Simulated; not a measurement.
# The self-interstitial O_i (4-fold void) in La2O3 (P-3m1) at charge −2

Aim: the structure, spin and electronic states of O_i (4-fold void) in La2O3 (P-3m1) with charge −2. The model is a cell of 40 host atoms with 1 O put in.

Program: an electronic-structure code. Level of theory: plane-wave PAW DFT, PBEsol; relaxation and single points of a defect supercell at fixed charge in a uniform background. Results are calculated unless marked as measured.

## 1. The starting structure

The cell holds 41 atoms: 16 La and 25 O. Its edges and angles: a = 7.812 Å, b = 7.812 Å, c = 12.083 Å, α = 90.0°, β = 90.0°, γ = 120.0°. It derives from La2O3 (space group P-3m1). Nearest the centre at fractional (0.486, 0.014, 0.322): O41 at 0.00 Å, O30 at 2.15 Å, O24 at 2.16 Å, O14 at 2.16 Å, La1 at 2.17 Å, O34 at 2.45 Å, La21 at 2.45 Å, La11 at 2.45 Å. The cell carries charge −2.

The host's dielectric constants go in as inputs: (4.91, 4.91, 4.84) for the electrons alone, (26.37, 26.37, 27.13) with the ions, computed on the host (DFPT, PBEsol).

The cell's shortest repeat is 7.8 Å.

The total moment is held at 2 μB.

## 2. Relaxing the atoms, PBEsol

Random displacements of about 0.03 Å break the site symmetry at the start, so that the relaxation can reach a distorted minimum if there is one. Forces are taken at the zone centre alone. The cell holds 2 electrons more than the neutral one, with a uniform background that keeps it neutral on the whole. The moment is locked at 2 μB to get this spin state; other moments, where tried, are runs of their own.

Input file qm2_M2.relax/input.yaml:

```yaml
crystal:
  lattice:
    - [7.81171718, -6.0e-08, 0.0]
    - [-3.90585854, 6.76514556, 0.0]
    - [0.0, 0.0, 12.08268196]
  atoms:
    - { symbol: La, position: [0.33333333, 0.16666667, 0.37730121] }
    - { symbol: La, position: [0.16666667, 0.33333333, 0.12269879] }
    - { symbol: O, position: [0.33333333, 0.16666667, 0.17701434] }
    - { symbol: O, position: [0.16666667, 0.33333333, 0.32298566] }
    - { symbol: O, position: [0.0, 0.0, 0.0] }
    - { symbol: La, position: [0.33333333, 0.16666667, 0.87730121] }
    - { symbol: La, position: [0.16666667, 0.33333333, 0.62269879] }
    - { symbol: O, position: [0.33333333, 0.16666667, 0.67701434] }
    - { symbol: O, position: [0.16666667, 0.33333333, 0.82298566] }
    - { symbol: O, position: [0.0, 0.0, 0.5] }
    - { symbol: La, position: [0.33333333, 0.66666667, 0.37730121] }
    - { symbol: La, position: [0.16666667, 0.83333333, 0.12269879] }
    - { symbol: O, position: [0.33333333, 0.66666667, 0.17701434] }
    - { symbol: O, position: [0.16666667, 0.83333333, 0.32298566] }
    - { symbol: O, position: [0.0, 0.5, 0.0] }
    - { symbol: La, position: [0.33333333, 0.66666667, 0.87730121] }
    - { symbol: La, position: [0.16666667, 0.83333333, 0.62269879] }
    - { symbol: O, position: [0.33333333, 0.66666667, 0.67701434] }
    - { symbol: O, position: [0.16666667, 0.83333333, 0.82298566] }
    - { symbol: O, position: [0.0, 0.5, 0.5] }
    - { symbol: La, position: [0.83333333, 0.16666667, 0.37730121] }
    - { symbol: La, position: [0.66666667, 0.33333333, 0.12269879] }
    - { symbol: O, position: [0.83333333, 0.16666667, 0.17701434] }
    - { symbol: O, position: [0.66666667, 0.33333333, 0.32298566] }
    - { symbol: O, position: [0.5, 0.0, 0.0] }
    - { symbol: La, position: [0.83333333, 0.16666667, 0.87730121] }
    - { symbol: La, position: [0.66666667, 0.33333333, 0.62269879] }
    - { symbol: O, position: [0.83333333, 0.16666667, 0.67701434] }
    - { symbol: O, position: [0.66666667, 0.33333333, 0.82298566] }
    - { symbol: O, position: [0.5, 0.0, 0.5] }
    - { symbol: La, position: [0.83333333, 0.66666667, 0.37730121] }
    - { symbol: La, position: [0.66666667, 0.83333333, 0.12269879] }
    - { symbol: O, position: [0.83333333, 0.66666667, 0.17701434] }
    - { symbol: O, position: [0.66666667, 0.83333333, 0.32298566] }
    - { symbol: O, position: [0.5, 0.5, 0.0] }
    - { symbol: La, position: [0.83333333, 0.66666667, 0.87730121] }
    - { symbol: La, position: [0.66666667, 0.83333333, 0.62269879] }
    - { symbol: O, position: [0.83333333, 0.66666667, 0.67701434] }
    - { symbol: O, position: [0.66666667, 0.83333333, 0.82298566] }
    - { symbol: O, position: [0.5, 0.5, 0.5] }
    - { symbol: O, position: [0.485695, 0.014305, 0.32249] }
  host:
    repeats: [2, 2, 2]
    atoms:
      - { symbol: La, position: [0.66666667, 0.33333333, 0.75460243] }
      - { symbol: La, position: [0.33333333, 0.66666667, 0.24539757] }
      - { symbol: O, position: [0.66666667, 0.33333333, 0.35402868] }
      - { symbol: O, position: [0.33333333, 0.66666667, 0.64597132] }
      - { symbol: O, position: [0.0, 0.0, 0.0] }
total_charge: -2
basis:
  ecutwfc: 420
  xc_grid: 2
hamiltonian:
  xc: pbesol
kpoints:
  mp_grid: { grid: [1, 1, 1] }
magnetization:
  spin_polarized: true
  initial_magnetization: 2
  spin_locking: { lock_magnetization: hard }
scf:
  occupations: { method: fixed }
  max_iter: 60
output:
  forces: true
  charged_corrections:
    epsilon: [4.91, 4.91, 4.84]
    static_epsilon: [26.37, 26.37, 27.13]
    defect_position: [0.485695, 0.014305, 0.32249]
relax:
  f_tol: 0.02
  max_steps: 80
  random_displacement: { amplitude: 0.03, seed: 4730 }
checkpoint:
  write: "../qm2_M2.relax.run"
  compress: false
  write_wavefunctions: true
  write_every: 100000
```

Run with:

```
dft run input.yaml --threads 4 --pin off --max-ram 6594MiB --backend cpu --events-out ev --progress --plain --runs-dir out
```

Numbers of over 12 decimals in the logs are rounded to 6 here.

What it wrote:

```text
[... repeated set-up lines and file paths are left out, and long positions are rounded to six places ...]
Engine: dft, aarch64-unknown-linux-gnu
Pseudopotentials: kind: paw
Pseudopotential: La, paw, valence charge 11, recommended cutoff 420 eV (normal), La.paw
Pseudopotential: O, paw, valence charge 6, recommended cutoff 420 eV (normal), O.paw
Functional definition: PBEsol
  exchange = pbesol_x
  correlation = pbesol_c
Crystal: 41 atoms, lattice volume = 638.538 Å³
Basis set: ecut = 420 eV, 12383 PW (Γ), exchange–correlation on 108×108×162 points (8 copies of the dense FFT grid, shifted against one another)
Bands: 206, of which v1, the nominal top of the filled ones, is band 164 counted from 1 (163 counted from 0)
Symmetry: 1 space group operations
k-points: 1
Non-local potential: La, projectors of the file, l = 0: 3, l = 1: 2, l = 2: 2, l = 3: 3
Non-local potential: O, projectors of the file, l = 0: 2, l = 1: 2, l = 2: 1
PAW form: soft (Blöchl's): semilocal exchange-correlation on the pseudo side does not see the compensation charge
PAW frozen core: La, regenerated for the run's functional, and the local potential with it (the file was generated under x = pbe(κ = 0.804, μ = 0.219515), c = pbe(β = 0.066725))
PAW frozen core: O, regenerated for the run's functional, and the local potential with it (the file was generated under x = pbe(κ = 0.804, μ = 0.219515), c = pbe(β = 0.066725))
PAW one-centre angular grid: La, 590 points (default); XC on 64 Gauss nodes
PAW one-centre angular grid: O, 110 points (default); XC on 64 Gauss nodes
Initial density: superposition of atomic densities (chi_scale 0.1, normalization cell, long waves kept (reshape's long-wave potential 0.44 eV rms))
Starting moments: Σ|m| = 2 μB on 41 of 41 sites
Initial wavefunctions: pseudopotential atomic-orbital guess
Functional: x = pbesol(κ = 0.804, μ = 0.123457), c = pbesol(β = 0.046)
SCF iter   1: F=—  HF=-112655.717181 eV  |F-HF|=—  |Δ(HF+E_count)|=         —  Δρ=5.76e-2 (↑5.76e-2 ↓5.29e-2)  dr2=1.32e2  dr2_m=1.55e-1  M=2.000 μB ∫|m|=2.030 μB  β_m=0.30  ethr=3.10e-3  ⟨swp⟩=4.5  Hψ=1522  notcnv=0  defer=60
preconditioner: auto → Resta (q_TF=auto, 2.442 Å⁻¹)  ε∞=6.0  [insulator: Δε(μ)=0.053 eV  Ē_g=11.258 eV  n_scr=146 (ndim 8)  ℏωp=25.3 eV  f_vac=0.000  ε∞_Penn≈6.0]
spin=Collinear: Resta preconditioning applied to the charge; magnetization (m = ρ↑ − ρ↓) channel mixes plain (no charge-response kernel on spin).
SCF iter   2: F=—  HF=-112647.322116 eV  |F-HF|=—  |Δ(HF+E_count)|=    8.40e0  Δρ=2.54e-2 (↑2.54e-2 ↓2.17e-2)  dr2=1.34e1  dr2_m=3.35e-1  M=2.000 μB ∫|m|=2.032 μB  β_m=0.29  ethr=3.10e-3  ⟨swp⟩=5.0  Hψ=1364  notcnv=0  defer=76
SCF iter   3: F=—  HF=-112646.202645 eV  |F-HF|=—  |Δ(HF+E_count)|=    1.12e0  Δρ=1.90e-2 (↑1.53e-2 ↓1.90e-2)  dr2=6.00e0  dr2_m=4.72e-1  M=2.000 μB ∫|m|=2.038 μB  β_m=0.44  ethr=3.10e-3  ⟨swp⟩=3.0  Hψ=751  notcnv=0  defer=78
SCF iter   4: F=—  HF=-112646.190479 eV  |F-HF|=—  |Δ(HF+E_count)|=   1.22e-2  Δρ=1.78e-2 (↑9.81e-3 ↓1.78e-2)  dr2=3.72e0  dr2_m=3.72e-1  M=2.000 μB ∫|m|=2.065 μB  β_m=0.47  ethr=1.83e-3  ⟨swp⟩=3.0  Hψ=714  notcnv=0  defer=78
SCF iter   5: F=—  HF=-112645.985086 eV  |F-HF|=—  |Δ(HF+E_count)|=   2.05e-1  Δρ=1.23e-2 (↑4.65e-3 ↓1.23e-2)  dr2=1.12e0  dr2_m=2.16e-1  M=2.000 μB ∫|m|=2.124 μB  β_m=0.56  ethr=1.13e-3  ⟨swp⟩=4.0  Hψ=557  notcnv=0  defer=78
SCF iter   6: F=—  HF=-112646.009312 eV  |F-HF|=—  |Δ(HF+E_count)|=   2.42e-2  Δρ=8.02e-3 (↑2.13e-3 ↓8.02e-3)  dr2=5.19e-1  dr2_m=9.26e-2  M=2.000 μB ∫|m|=2.190 μB  β_m=0.73  ethr=3.41e-4  ⟨swp⟩=3.0  Hψ=644  notcnv=0  defer=79
SCF iter   7: F=—  HF=-112645.997751 eV  |F-HF|=—  |Δ(HF+E_count)|=   1.16e-2  Δρ=4.66e-3 (↑1.50e-3 ↓4.66e-3)  dr2=1.85e-1  dr2_m=3.10e-2  M=2.000 μB ∫|m|=2.190 μB  β_m=0.68  ethr=1.58e-4  ⟨swp⟩=4.0  Hψ=566  notcnv=0  defer=79
SCF iter   8: F=—  HF=-112645.987655 eV  |F-HF|=—  |Δ(HF+E_count)|=   1.01e-2  Δρ=3.17e-3 (↑7.39e-4 ↓3.17e-3)  dr2=6.52e-2  dr2_m=1.53e-2  M=2.000 μB ∫|m|=2.186 μB  β_m=0.70  ethr=5.64e-5  ⟨swp⟩=3.0  Hψ=578  notcnv=0  defer=80
SCF iter   9: F=—  HF=-112645.985444 eV  |F-HF|=—  |Δ(HF+E_count)|=   2.21e-3  Δρ=1.68e-3 (↑3.71e-4 ↓1.68e-3)  dr2=1.21e-2  dr2_m=4.74e-3  M=2.000 μB ∫|m|=2.179 μB  β_m=0.85  ethr=1.99e-5  ⟨swp⟩=4.0  Hψ=561  notcnv=0  defer=80
SCF iter  10: F=—  HF=-112645.988578 eV  |F-HF|=—  |Δ(HF+E_count)|=   3.13e-3  Δρ=1.63e-3 (↑4.14e-4 ↓1.63e-3)  dr2=1.07e-2  dr2_m=4.21e-3  M=2.000 μB ∫|m|=2.172 μB  β_m=0.92  ethr=3.68e-6  ⟨swp⟩=4.0  Hψ=649  notcnv=0  defer=80
SCF iter  11: F=—  HF=-112645.991668 eV  |F-HF|=—  |Δ(HF+E_count)|=   3.09e-3  Δρ=1.96e-3 (↑5.99e-4 ↓1.96e-3)  dr2=2.63e-2  dr2_m=5.10e-3  M=2.000 μB ∫|m|=2.168 μB  β_m=0.96  ethr=3.26e-6  ⟨swp⟩=3.0  Hψ=645  notcnv=0  defer=80
SCF iter  12: F=—  HF=-112645.989644 eV  |F-HF|=—  |Δ(HF+E_count)|=   2.02e-3  Δρ=8.96e-4 (↑3.18e-4 ↓8.96e-4)  dr2=6.01e-3  dr2_m=9.60e-4  M=2.000 μB ∫|m|=2.169 μB  β_m=0.79  ethr=3.26e-6  ⟨swp⟩=4.0  Hψ=698  notcnv=0  defer=80
SCF iter  13: F=—  HF=-112645.990751 eV  |F-HF|=—  |Δ(HF+E_count)|=   1.11e-3  Δρ=7.83e-4 (↑2.00e-4 ↓7.83e-4)  dr2=3.96e-3  dr2_m=7.80e-4  M=2.000 μB ∫|m|=2.170 μB  β_m=0.66  ethr=1.83e-6  ⟨swp⟩=3.0  Hψ=669  notcnv=0  defer=80
SCF iter  14: F=—  HF=-112645.990541 eV  |F-HF|=—  |Δ(HF+E_count)|=   2.10e-4  Δρ=1.10e-4 (↑1.10e-4 ↓9.24e-5)  dr2=2.61e-4  dr2_m=2.21e-5  M=2.000 μB ∫|m|=2.169 μB  β_m=0.83  ethr=1.21e-6  ⟨swp⟩=2.0  Hψ=552  notcnv=0  defer=80
SCF iter  15: F=—  HF=-112645.990611 eV  |F-HF|=—  |Δ(HF+E_count)|=   7.07e-5  Δρ=1.02e-4 (↑1.02e-4 ↓5.81e-5)  dr2=2.25e-4  dr2_m=9.82e-6  M=2.000 μB ∫|m|=2.169 μB  β_m=0.91  ethr=7.97e-8  ⟨swp⟩=2.5  Hψ=642  notcnv=0  defer=80
SCF iter  16: F=—  HF=-112645.990687 eV  |F-HF|=—  |Δ(HF+E_count)|=   7.54e-5  Δρ=1.28e-4 (↑8.65e-5 ↓1.28e-4)  dr2=2.27e-4  dr2_m=2.02e-5  M=2.000 μB ∫|m|=2.168 μB  β_m=0.88  ethr=6.86e-8  ⟨swp⟩=3.0  Hψ=722  notcnv=0  defer=80
SCF iter  17: F=—  HF=-112645.990694 eV  |F-HF|=—  |Δ(HF+E_count)|=   7.79e-6  Δρ=6.11e-5 (↑5.20e-5 ↓6.11e-5)  dr2=8.85e-5  dr2_m=2.86e-6  M=2.000 μB ∫|m|=2.168 μB  β_m=0.86  ethr=6.86e-8  ⟨swp⟩=3.5  Hψ=731  notcnv=0  defer=80
SCF iter  18: F=—  HF=-112645.990701 eV  |F-HF|=—  |Δ(HF+E_count)|=   6.52e-6  Δρ=8.03e-5 (↑3.16e-5 ↓8.03e-5)  dr2=5.92e-5  dr2_m=6.77e-6  M=2.000 μB ∫|m|=2.167 μB  β_m=0.78  ethr=2.70e-8  ⟨swp⟩=2.5  Hψ=614  notcnv=0  defer=80
SCF iter  19: F=—  HF=-112645.990699 eV  |F-HF|=—  |Δ(HF+E_count)|=   1.90e-6  Δρ=3.39e-5 (↑1.99e-5 ↓3.39e-5)  dr2=1.57e-5  dr2_m=9.92e-7  M=2.000 μB ∫|m|=2.167 μB  β_m=0.68  ethr=1.81e-8  ⟨swp⟩=2.0  Hψ=589  notcnv=0  defer=80
[...]
relax step   9: F+E_penalty+E_count = -112648.05686342 eV  Δ(F+E_penalty+E_count) = -1.172e-2 eV  max|allowed force component| = 6.312e-2 eV/Å  Δτ_max = 0.0394 Å  (9 SCF iters, accepted)
relax step  10: F+E_penalty+E_count = -112648.03876202 eV  Δ(F+E_penalty+E_count) = +1.810e-2 eV  max|allowed force component| = 2.115e-1 eV/Å  Δτ_max = 0.0500 Å  (10 SCF iters, rejected (line search))
relax step  11: F+E_penalty+E_count = -112648.05844357 eV  Δ(F+E_penalty+E_count) = -1.580e-3 eV  max|allowed force component| = 4.999e-2 eV/Å  Δτ_max = 0.0242 Å  (9 SCF iters, accepted)
relax step  12: F+E_penalty+E_count = -112648.05673168 eV  Δ(F+E_penalty+E_count) = +1.712e-3 eV  max|allowed force component| = 7.898e-2 eV/Å  Δτ_max = 0.0250 Å  (9 SCF iters, dr2 threshold 4.53e-7 eV, rejected (line search))
relax step  13: F+E_penalty+E_count = -112648.06050258 eV  Δ(F+E_penalty+E_count) = -2.059e-3 eV  max|allowed force component| = 2.018e-2 eV/Å  Δτ_max = 0.0122 Å  (9 SCF iters, accepted)
SCF iter   1: F=—  HF=-112648.059488 eV  |F-HF|=—  |Δ(HF+E_count)|=         —  Δρ=2.20e-4 (↑1.28e-4 ↓2.20e-4)  dr2=2.54e-4  dr2_m=6.85e-5  M=2.000 μB ∫|m|=2.135 μB  β_m=0.30  ethr=8.60e-7  ⟨swp⟩=4.0  Hψ=862  notcnv=0  defer=80
SCF iter   2: F=—  HF=-112648.059472 eV  |F-HF|=—  |Δ(HF+E_count)|=   1.63e-5  Δρ=1.50e-4 (↑8.92e-5 ↓1.50e-4)  dr2=9.89e-5  dr2_m=3.54e-5  M=2.000 μB ∫|m|=2.135 μB  β_m=0.56  ethr=7.74e-8  ⟨swp⟩=1.5  Hψ=573  notcnv=0  defer=75
SCF iter   3: F=—  HF=-112648.060654 eV  |F-HF|=—  |Δ(HF+E_count)|=   1.18e-3  Δρ=5.23e-5 (↑3.02e-5 ↓5.23e-5)  dr2=3.19e-5  dr2_m=2.91e-6  M=2.000 μB ∫|m|=2.135 μB  β_m=0.51  ethr=3.01e-8  ⟨swp⟩=2.0  Hψ=633  notcnv=0  defer=75
SCF iter   4: F=—  HF=-112648.060652 eV  |F-HF|=—  |Δ(HF+E_count)|=   2.20e-6  Δρ=9.60e-6 (↑9.47e-6 ↓9.60e-6)  dr2=1.54e-6  dr2_m=1.22e-7  M=2.000 μB ∫|m|=2.135 μB  β_m=0.65  ethr=9.72e-9  ⟨swp⟩=2.0  Hψ=633  notcnv=0  defer=75
SCF iter   5: F=—  HF=-112648.060652 eV  |F-HF|=—  |Δ(HF+E_count)|=   1.72e-7  Δρ=5.46e-6 (↑4.75e-6 ↓5.46e-6)  dr2=5.95e-7  dr2_m=8.42e-9  M=2.000 μB ∫|m|=2.135 μB  β_m=0.59  ethr=4.70e-10  ⟨swp⟩=2.0  Hψ=633  notcnv=0  defer=75
iter 6 did not close the SCF: its close was put off for a magnetic moment that had not settled (scf_convergence_deferred on its scf_iter line)
SCF iter   6: F=-112648.060652 eV  HF=-112648.060652 eV  |F-HF|=3.16e-9  |Δ(HF+E_count)|=   7.09e-8  Δρ=1.63e-6 (↑1.24e-6 ↓1.63e-6)  dr2=3.83e-8  dr2_m=3.80e-9  M=2.000 μB ∫|m|=2.135 μB  β_m=0.71  ethr=3.05e-11  ⟨swp⟩=3.0  Hψ=1381  notcnv=0
SCF iter   7: F=-112648.060652 eV  HF=-112648.060652 eV  |F-HF|=1.62e-9  |Δ(HF+E_count)|=   1.20e-8  Δρ=5.95e-7 (↑5.56e-7 ↓5.95e-7)  dr2=7.61e-9  dr2_m=3.29e-10  M=2.000 μB ∫|m|=2.135 μB  ethr=1.17e-11  ⟨swp⟩=1.0  Hψ=1051  notcnv=0
SCF 14 converged in 7 iterations: F = -112648.060652 eV  dr2 = 7.61e-9
relax step  14: F+E_penalty+E_count = -112648.06065201 eV  Δ(F+E_penalty+E_count) = -1.494e-4 eV  max|allowed force component| = 1.517e-2 eV/Å  Δτ_max = 0.0035 Å  (7 SCF iters, accepted)
NSCF: frozen V_eff on 1 k-points
the band table was solved once a step of the walk had ended and its energy, with any forces and stress, was formed, with the checks that follow a solve (2368 applications of the Hamiltonian). They found nothing against the state; [...]
SCF converged after 7 iterations
Stability checked in part: among states of this total moment the steps that led to this state did not find it unstable. No probe was made; neither looks for a lower state of another moment (fixed_total_moment; see scf.lower_state_search)
Magnetization: 2.0000 μB (165.0000 up, 163.0000 down)
Absolute magnetization: 2.1476 μB (∫|ρ↑−ρ↓|, with the PAW one-centre terms)
Spin contamination: 0.0048 ħ² per cell (⟨S²⟩ above its minimum at these occupations)
Per-site moments (μB) at R_I (Å): [(0.018575, 0.959927), (0.014838, 0.924068), (0.018381, 0.926337), [... 38 left out ...]
Free energy (F): -112648.060652 eV
Harris-Foulkes:  -112648.060652 eV  (|F-HF|=1.62e-9)
Internal energy: -112648.060652 eV  (E = F + TS)
E sigma→0 (E₀):  -112648.060652 eV
Fermi energy:    12.397444 (↑ 13.683622, ↓ 10.462573) eV
--- Per-component energies (eV) ---
  E_band       = 102.948153
  E_kinetic    = 7515.080800
  E_local      = -12337.235853  (includes V_loc(G=0)·N_el)
  E_nonlocal   = 2790.868631
  E_hartree    = 4421.286264
  E_xc         = -4081.537039
  E_vxc        = -4754.193822  (∫ρ·V_xc dr)
  E_paw        = -89086.450800  (= ΣΔE_a)
  E_vpaw       = -1954.205137  (= ΣTr[D̂ρ^β])
  E_aug_tail   = 0.060480  (compensation charges beyond the density's cutoff)
  E_ewald      = -21873.727483
  E_core_change = 3.594349  (= ΣΔE_core)
  E_smearing   = -0.000000  (= −TS)
  E_closure    = -0.000000  (closes the sum)
  E_deformation_potential = -42.530859  (in the stress; not in F)
  Σ components = -112648.060652   (vs F -112648.060652, Δ=0.00e0)
--- Forces (eV/Å), atoms counted from 1 ---
  atom   1  La    -0.00009279     0.00134981    -0.00566248
  atom   2  La     0.00729752    -0.00134428    -0.00428012
  atom   3  O     -0.00519504     0.00678671    -0.00306042
  [... 7 atoms left out ...]
  atom  11  La     0.00261205    -0.00591012    -0.00362557
  [... 2 atoms left out ...]
  atom  14  O      0.00236264     0.00379736     0.00636482
  [... 6 atoms left out ...]
  atom  21  La    -0.00129299    -0.00022977    -0.00512533
  [... 1 atom left out ...]
  atom  23  O      0.00368884    -0.00121128     0.00162657
  atom  24  O     -0.00516963     0.01516890     0.00463354
  [... 5 atoms left out ...]
  atom  30  O      0.00239769     0.00036793     0.00300852
  [... 3 atoms left out ...]
  atom  34  O      0.00136904    -0.00321636     0.00457279
  [... 6 atoms left out ...]
  atom  41  O     -0.00034242    -0.01061425    -0.00576752
  max |Σ_I F_I| component: 2.22e-5 eV/Å
--- Charged-cell corrections in eV (Makov–Payne, q = -2.000 e, ε = [26.370, 26.370, 27.130]) ---
  F (periodic)     = -112648.060652  (uncorrected; the corrections below are reported, never added to it)
  E_corr1          = +0.326570  (monopole, q²α_M/2ε̄L, of the cell on which ε is isotropic)
  F Makov-Payne    = -112647.734082  (F + E_corr1; no measured alignment; for a localised charge, not one spread in a band: unchecked)
  no potential alignment in this run, which stands beside a crystal: run the host's input off dft write-host-input, and read the two finished runs by dft place-levels (neither reads a slab, a wire or a sheet, whose cell leaves a vacuum)
--- Band table (eV) ---
  k-point 0 ↑: bands = ["-19.7122", "-19.5992", "-19.5718", "-19.5054", [... 198 left out ...] "15.3779", "15.3881", "15.3942", "15.4081"]
  k-point 0 ↓: bands = ["-19.6942", "-19.5821", "-19.5543", "-19.4887", [... 198 left out ...] "15.3985", "15.4082", "15.4111", "15.4231"]
--- Relaxed structure (14 steps of the walk, 10 accepted, 0 SCFs on fresh bases) ---
  F+E_penalty+E_count = -112648.06065201 eV   max|allowed force component| = 1.517e-2 eV/Å
  atoms:
    - { symbol: La, position: [0.331534, 0.158501, 0.375357] }
    - { symbol: La, position: [0.175279, 0.347722, 0.121982] }
    - { symbol: O, position: [0.321203, 0.176810, 0.176825] }
    [... 7 atoms left out ...]
    - { symbol: La, position: [0.338716, 0.677621, 0.378097] }
    [... 2 atoms left out ...]
    - { symbol: O, position: [0.146326, 0.825549, 0.328513] }
    [... 6 atoms left out ...]
    - { symbol: La, position: [0.822661, 0.156620, 0.371526] }
    [... 1 atom left out ...]
    - { symbol: O, position: [0.855165, 0.174016, 0.168586] }
    - { symbol: O, position: [0.666612, 0.338809, 0.319098] }
    [... 5 atoms left out ...]
    - { symbol: O, position: [0.500545, -0.000705, 0.507785] }
    [... 3 atoms left out ...]
    - { symbol: O, position: [0.678345, 0.822972, 0.321300] }
    [... 6 atoms left out ...]
    - { symbol: O, position: [0.510913, 0.017663, 0.262391] }
```

It took 2.1 min on 4 threads of Arm Neoverse V1, shared host; peak memory 1.1 GiB.

The steps of the relaxation:

```csv
step,energy less that of the first step (eV),largest force component (eV/Å)
1,0.0000,3.7194
2,-1.4241,1.9492
3,-1.7813,0.7539
4,-1.9856,0.2276
5,-1.9862,0.4795
6,-1.9856,0.3671
7,-2.0544,0.1482
8,-2.0178,0.2645
9,-2.0662,0.0631
10,-2.0481,0.2115
11,-2.0677,0.0500
12,-2.0660,0.0790
13,-2.0698,0.0202
14,-2.0700,0.0152
```

Relaxation steps 6, 8, 10, 12 were tried and not accepted.

The atoms that moved most (Å, from the sites as typed, ahead of the random displacement, the mean shift of all atoms taken out):

```csv
atom,dx,dy,dz,length
O41,0.177,0.023,-0.722,0.744
O23,0.135,0.050,-0.097,0.174
O14,-0.135,-0.052,0.071,0.161
O3,-0.141,0.069,0.002,0.157
O34,0.125,-0.070,-0.016,0.144
La12,0.037,0.062,0.098,0.122
La21,-0.051,-0.068,-0.065,0.107
O30,0.001,-0.004,0.099,0.099
```

The largest force component ends at 0.0152 eV/Å, within the tolerance of 0.02 eV/Å. The energy fell by 2.07 eV, counted from the randomly displaced start.

Neighbours of O41 at the end:

```
atom  distance (Å)
 O24         2.278
La21         2.491
 O34         2.553
 O13         2.557
 La1         2.565
  O3         2.579
 O23         2.593
 O14         2.594
La22         2.650
```

[end of part 1 of 2]

[Logs are printed without paths, hosts, clocks, repeated set-up lines and the standing remarks that a program may print on its own settings, such as how far it seeks lower states.]

[Hosts, paths, dates, database ids (printed as entryN), source tags and the programs' standing remarks are cut or masked in the printed files.]

[A defect's name tells the site on which it was built; relaxed atoms can leave that site.]

[For some hosts the program warned that the k-mesh of the response run may be too coarse for force constants and the static dielectric constant; such warnings are not shown here.]
